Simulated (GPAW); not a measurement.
## Optical spectrum of AlN, level by level

How far do the settings move the optical read-outs of AlN?

Program: GPAW 26.7.0. Level of theory: DFT, PBE, plane-wave PAW (GPAW data sets), scalar-relativistic, RPA, optical limit. Results are calculated unless marked as measured.

This is a report of a sequence of runs, with most program output left out.

## 1. The starting structure

The structure is cubic, space group F-43m (No. 216). The conventional cell has a = 4.368 Å, b = 4.368 Å, c = 4.368 Å, α = 90.00°, β = 90.00°, γ = 90.00°. Nearest to Al lie 4 N at 1.89 Å. Nearest to N lie 4 Al at 1.89 Å. Farther neighbours and most contacts between anions are not listed.

As a file:

```
Al N
1.0
     0.00000    2.18399    2.18399
     2.18399    0.00000    2.18399
     2.18399    2.18399    0.00000
Al N
1 1
Direct
  0.00000 0.00000 0.00000
  0.25000 0.25000 0.25000
```

## 2. Bands for the response

At the fixed density, many empty bands are solved on the mesh of the response, since the spectrum sums over them.

This step: DFT, PBE, plane-wave PAW (GPAW data sets), scalar-relativistic, bands at fixed density (GPAW 26.7.0).

The input, nscf.py:

```python
from ase.dft.bandgap import bandgap
from gpaw import GPAW, FermiDirac

calc = GPAW('gs.gpw').fixed_density(kpts={'size': (16, 16, 16), 'gamma': True}, nbands=25, convergence={'bands': 19},
                                    occupations=FermiDirac(0.001), txt='nscf.txt')
print('gap (eV)', bandgap(calc, output=None)[0])
print('direct gap (eV)', bandgap(calc, direct=True, output=None)[0])
print('top band over the Fermi level (eV)', min(calc.get_eigenvalues(kpt=k)[18] for k in range(len(calc.get_ibz_k_points()))) - calc.get_fermi_level())
calc.write('full.gpw', mode='all')
```

Launch:

```
OMP_NUM_THREADS=1 python nscf.py
```

Wall time 37 s (1 thread of Arm Neoverse V1, shared host); peak memory 0.21 GiB.

Numbers from this step:

- gap on the k-mesh: 3.288 eV
- direct gap on the mesh: 4.150 eV

## 3. Dielectric function, RPA

Transitions between filled and empty bands, summed over the zone, give the optical response, so mesh, band count and broadening shape it.

The induced potential is part of this response.

This step: DFT, PBE, plane-wave PAW (GPAW data sets), scalar-relativistic, RPA, optical limit (GPAW 26.7.0).

The input, df.py:

```python
from gpaw.response.df import DielectricFunction

df = DielectricFunction('full.gpw', frequencies={'type': 'nonlinear', 'domega0': 0.03, 'omega2': 8},
                        ecut=70,
                        eta=0.12,
                        nbands=19,
                        txt='df.txt')
for direction in ['x']:
    df.get_dielectric_function(xc='RPA', direction=direction, filename=f'df_{direction}.csv')
```

Launch:

```
OMP_NUM_THREADS=1 python df.py
```

The job ended after 5.8 s (1 thread; peak memory 0.23 GiB).

Numbers from this step:

- electronic dielectric constant ε∞, mean over x, y and z (by symmetry where fewer were run): 4.362
- main peak of Im epsilon, first axis: 8.037 eV

Values under the direct gap are tails of Lorentzian lines. Im ε, E ∥ x against photon energy; read off at these points:

```
photon energy (eV)  Im ε, E ∥ x
              0.00            0
              0.50      0.00612
              1.00       0.0127
              1.50       0.0201
              2.00       0.0292
              2.50       0.0413
              3.00       0.0591
              3.50       0.0906
              4.00        0.200
              4.50        0.804
              5.00         1.24
              5.50         2.25
              6.00         3.61
              6.50         4.06
              6.93         6.72
              7.00         6.56
              7.50         6.97
              8.00         7.28
              8.50         4.42
              9.00         2.46
              9.50         4.16
             10.00         4.51
             10.50         4.12
             11.00         4.27
             11.18         4.62
             11.50         4.23
             12.00         3.69
             12.50         4.27
             13.00         4.92
             13.50         3.38
```

The most distinct maxima of the Im ε, E ∥ x lie at 8.03, 9.96, 11.18 and 13.00 eV, the highest at 8.03 eV. 

## 4. ALDA kernel with scissors of 2 eV

ALDA on top of RPA lets exchange and correlation respond too.

This step: DFT, PBE, plane-wave PAW (GPAW data sets), scalar-relativistic, linear-response TDDFT with the ALDA kernel, optical limit (GPAW 26.7.0).

df.py, as its differences from that of step 3:

```diff
@@ -6,4 +6,5 @@
                         nbands=19,
+                        eshift=2,
                         txt='df.txt')
 for direction in ['x']:
-    df.get_dielectric_function(xc='RPA', direction=direction, filename=f'df_{direction}.csv')
+    df.get_dielectric_function(xc='ALDA', direction=direction, filename=f'df_{direction}.csv')
```

Launch:

```
OMP_NUM_THREADS=1 python df.py
```

Elapsed: 6.3 s, on 1 thread; peak memory 0.36 GiB.

Numbers from this step:

```
electronic dielectric constant ε∞, mean over x, y and z (by symmetry where fewer were run) : 3.896
main peak of Im epsilon, first axis                                                        : 9.568 eV
```

The runs together. Table of Im ε by photon energy; read off at these points:

```
photon energy (eV)  base run  ALDA kernel with scissors of 2 eV
             0.000         0                                  0
             0.250   0.00304                            0.00160
             0.500   0.00612                            0.00322
             0.750   0.00931                            0.00486
             1.000    0.0127                            0.00655
             1.250    0.0162                            0.00830
             1.500    0.0201                             0.0101
             1.750    0.0244                             0.0121
             2.000    0.0292                             0.0141
             2.250    0.0348                             0.0163
             2.500    0.0413                             0.0187
             2.750    0.0492                             0.0213
             3.000    0.0591                             0.0242
             3.250    0.0721                             0.0275
             3.500    0.0906                             0.0311
             3.750     0.121                             0.0353
             4.000     0.200                             0.0401
             4.250     0.358                             0.0459
             4.500     0.804                             0.0528
             4.750     0.873                             0.0613
             5.000      1.24                             0.0721
             5.250      2.22                             0.0866
             5.500      2.25                              0.107
             5.750      3.39                              0.142
             6.000      3.61                              0.233
             6.250      4.32                              0.417
             6.500      4.06                              0.913
             6.750      5.50                               1.03
             6.930      6.72                               1.31
             7.000      6.56                               1.48
             7.250      6.01                               2.57
             7.500      6.97                               2.74
             7.750      7.14                               4.02
             8.000      7.28                               4.29
             8.250      5.52                               5.13
             8.500      4.42                               4.88
             8.750      2.87                               6.64
             9.000      2.46                               7.30
             9.250      3.11                               6.60
             9.500      4.16                               7.51
             9.549      4.25                               7.68
             9.750      3.97                               7.20
             9.957      4.59                               7.15
            10.000      4.51                               7.28
            10.250      3.51                               5.31
            10.500      4.12                               4.21
            10.750      3.70                               2.84
            11.000      4.27                               2.49
            11.177      4.62                               2.95
            11.250      4.61                               3.26
            11.500      4.23                               4.25
            11.750      4.17                               3.92
            12.000      3.69                               4.32
            12.250      4.39                               3.46
            12.500      4.27                               4.14
            12.750      4.45                               3.88
            13.000      4.92                               4.60
            13.169      4.45                               4.93
            13.250      4.15                               4.88
            13.500      3.38                               4.54
            13.750      3.38                               4.30
```

ε∞ goes from 4.36 to 3.90 and the main peak goes from 8.04 to 9.57 eV, at about the same cost with the bands' step included (this step alone took 6.3 s, against 5.8 s). Kernel and scissors change together here, so their effects are mixed.

## 5. What came out

```
electronic dielectric constant ε∞, mean over x, y and z (by symmetry where fewer were run) (RPA) : 4.36
main peak of Im epsilon, first axis                                                              : 8.04 eV
```

In words: ε∞ moves in “ALDA kernel with scissors of 2 eV” (-11 %). On the mesh the gap is 3.29 eV and the least direct gap 4.15 eV, so on this mesh the band edges lie at different points. In the base spectrum excitons and phonon-assisted transitions are missing; PBE gaps are as a rule too small, which pulls the onset down and ε∞ up. The sum runs over mesh points, so small or evenly spaced maxima can still be ripples of the mesh.

[Machine, clock and banner lines and Python warnings are left out of the logs.]

[Logs are printed without paths, hosts, clocks, repeated set-up lines and the standing remarks that a program may print on its own settings, such as how far it seeks lower states.]

[Hosts, paths, dates, database ids (printed as entryN), source tags and the programs' standing remarks are cut or masked in the printed files.]
